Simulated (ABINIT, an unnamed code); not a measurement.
# Excitons of BaO (Fm-3m): kernels and approximations, part 3 of 3

Wanted: excitons and ε₂ of BaO (Fm-3m), with cost.

ABINIT 10.8.3 and the unnamed code; PBE and many-body steps on it, plane waves. Known limits of the many-body steps: not at the basis limit; no spin-orbit coupling; bindings not settled in the k mesh.

So far. Step 10 (Empty states on the mesh, 8×8×8 mesh, 22 bands): On this mesh the gap is 1.963 eV.

The database entry behind the starting cell differs from later determinations by our own check (about 0.7 % short), so it need not match the best structure at ambient conditions.

**11. Denser, shifted k mesh (8×8×8)**

This step: Bethe-Salpeter equation on PBE with a scissors shift, plane waves, norm-conserving pseudopotentials.

Contents of run.abi:

```
acell 3*1.0 Angstrom
rprim 
  -0.000000000000 2.750000000000 2.750000000000
  2.750000000000 -0.000000000000 2.750000000000
  2.750000000000 2.750000000000 -0.000000000000
ntypat 2
znucl 56 8
natom 2
typat 1 2
xred 
  0.000000000000 0.000000000000 0.000000000000
  0.500000000000 0.500000000000 0.500000000000
pp_dirpath "pseudos"
pseudos "Ba.upf, O.upf"
ecut 36
ngkpt 8 8 8
nshiftk 1
shiftk 0.11 0.21 0.31
kptopt 3
chksymbreak 0
istwfk *1
occopt 1
irdwfk 1
optdriver 99
bs_calctype 1
mbpt_sciss 0.971 eV
bs_loband 6
nband 12
bs_exchange_term 1
bs_coulomb_term 21
bs_coupling 0
bs_algorithm 2
bs_freq_mesh 0 9 0.05 eV
zcut 0.15 eV
ecuteps 3
ecutwfn 18
inclvkb 2
mdf_epsinf 4.2
irdden 1
bs_haydock_niter 300
bs_haydock_tol -0.02 0
indata_prefix "in"
outdata_prefix "out"
tmpdata_prefix "tmp"
```

Started as:

```console
> OMP_NUM_THREADS=1 mpirun -n 4 abinit run.abi > log
```

Numbers of over 12 decimals in the logs are rounded to 6 here.

The program printed:

```text
.Version 10.8.3 of ABINIT. v10.8.2 released Aug 2026.

 Symmetries : space group Fm -3 m (#225); Bravais cF (face-center cubic)
[... echo of the input left out ...]
== DATASET  1 ==================================================================
-   mpi_nproc: 4, omp_nthreads: 1 (-1 if OMP is not activated)

--- !DatasetInfo
iteration_state: {dtset: 1, }
dimensions: {natom: 2, nkpt: 512, mband: 12, nsppol: 1, nspinor: 1, nspden: 1, mpw: 1039, }
cutoff_energies: {ecut:  18.0, pawecutdg:  -1.0, }
[...]
0.0500   3.1301   0.0012   2.8195   0.0007   3.2568   0.0014
   0.1000   3.1307   0.0025   2.8198   0.0013   3.2575   0.0027
[...]
0.4000   3.1430   0.0101   2.8264   0.0053   3.2711   0.0111
   0.4500   3.1466   0.0114   2.8283   0.0060   3.2750   0.0125

== END DATASET(S) ==============================================================
================================================================================

 -outvars: echo values of variables after computation  --------
           etotal      0.0000000000E+00
            nband          12
             nkpt         512
          spgroup         225
 [... the other variables as echoed above ...]

 Calculation completed.
```

This step gave:

```
direct gap of the transition levels : 2.958 eV
transitions in the window           : 6144
Coulomb term of one mesh cell       : 0.3509 eV
```

Mean over the three Cartesian directions of q; broadening 0.15 eV; transition window only. Limits: finite bands, cutoff and mesh; no spin-orbit coupling; exciton not shown settled in the k mesh. Table of ε₂ by photon energy; read off at these points:

```
photon energy (eV)     BSE  no electron-hole interaction  Kohn-Sham, no shift
             0.000       0                             0                    0
             0.250  0.0068                        0.0033               0.0062
             0.500   0.014                        0.0067               0.0128
             0.750  0.0219                        0.0103               0.0202
             1.000  0.0312                        0.0142               0.0291
             1.250  0.0426                        0.0187               0.0409
             1.500  0.0577                        0.0238               0.0587
             1.750  0.0798                        0.0302                0.092
             2.000   0.116                        0.0384                0.189
             2.250   0.191                        0.0498                0.434
             2.500   0.418                         0.068                0.693
             2.750    1.41                         0.104                0.773
             3.000    1.59                         0.217                0.818
             3.100    1.68                         0.333                0.936
             3.250    1.34                         0.447                 1.00
             3.500    1.16                         0.746                 1.01
             3.750    1.38                         0.762                0.948
             4.000    1.32                         0.853                 1.04
             4.250    1.25                          1.01                 1.28
             4.500    1.66                          1.01                 1.48
             4.750    2.82                         0.955                 1.89
             5.000    3.00                          1.08                 2.02
             5.150    4.13                          1.26                 2.01
             5.250    3.84                          1.29                 2.08
             5.500    3.40                          1.54                 2.54
             5.750    3.72                          1.91                 2.94
             6.000    5.11                          2.02                 3.14
             6.250    5.15                          2.11                 3.91
             6.500    5.54                          2.64                 4.73
             6.600    6.09                          2.88                 4.81
             6.750    5.30                          2.95                 5.07
             7.000    3.48                          3.19                 4.37
             7.250    3.14                          4.08                 4.71
             7.500    3.09                          4.73                 5.52
             7.600    3.31                          4.88                 5.63
             7.750    3.74                          5.05                 5.47
             8.000    3.38                          4.33                 4.38
             8.250    2.52                          4.78                 3.58
             8.500    1.97                          5.58                 3.03
             8.550    1.96                          5.63                 2.99
             8.750    2.02                          5.38                 2.98
             9.000    1.80                          4.27                 2.75
```

**12. The runs together**

```
                                   run   mesh  transitions  broadening (eV)  direct gap (eV)  lowest state (eV)  binding (eV)  mesh cell's term (eV)  tallest peak (eV)  height
RPA with local fields (no direct term)  6×6×6         1944             0.15            2.909                  -             -                      -               8.65    5.60
                       model screening  6×6×6         1944             0.15            2.909                  -             -                  0.468               5.50    5.22
                shifted k mesh (6×6×6)  6×6×6         2592             0.15            2.995                  -             -                  0.468               6.45    7.01
        denser, shifted k mesh (8×8×8)  8×8×8         6144             0.15            2.958                  -             -                  0.351               6.60    6.09
```

**13. Summary of results**

```
RPA with local fields (no direct term) : tallest peak 8.7 eV
model screening                        : tallest peak 5.5 eV
shifted k mesh (6×6×6)                 : tallest peak 6.5 eV
denser, shifted k mesh (8×8×8)         : tallest peak 6.6 eV
```

**Reading.** Model screening, against «RPA with local fields (no direct term)»: the tallest peak goes from 8.65 eV to 5.50 eV (keys changed: bs_coulomb_term, irdscr, mdf_epsinf and irdden). Shifted k mesh (6×6×6), against «model screening (6×6×6)»: the tallest peak goes from 5.50 eV to 6.45 eV (keys changed: shiftk, kptopt, nband and ecuteps). Denser, shifted k mesh (8×8×8), against «shifted k mesh (6×6×6)»: the tallest peak goes from 6.45 eV to 6.60 eV (keys changed: ngkpt). A rigid shift treats all transitions alike. In the G0W0 table the openings from the upper filled bands to the empty bands at the same k run from +0.96 to +1.37 eV (median +1.27), where the shift is +0.97 eV, so peaks stand off by such differences. Lines within a few meV of each other can be one level split by numerical noise, or distinct levels. Screening is static and electronic alone, and only transitions inside the band window count. The many-body steps are scalar-relativistic: spin-orbit coupling is not in them.

[Paths, hosts, dates, memory and timing lines, banners, echoed tables and standing remarks are left out of the program output.]

[Logs are printed without paths, hosts, clocks, repeated set-up lines and the standing remarks that a program may print on its own settings, such as how far it seeks lower states.]

[Runs of the session that timed out or met a known fault of the program may be left out.]

[Hosts, paths, dates, database ids (printed as entryN), source tags and the programs' standing remarks are cut or masked in the printed files.]

[G0W0 gaps are taken among the corrected bands and points alone; a level outside them can change the order at an edge.]

[Where the unnamed code stands beside ABINIT at settings called matched, ABINIT's density can come from a denser mesh and the files from another edition; pairs whose starting gaps differed by over 0.03 eV were left out, so agreement reads better than it is.]
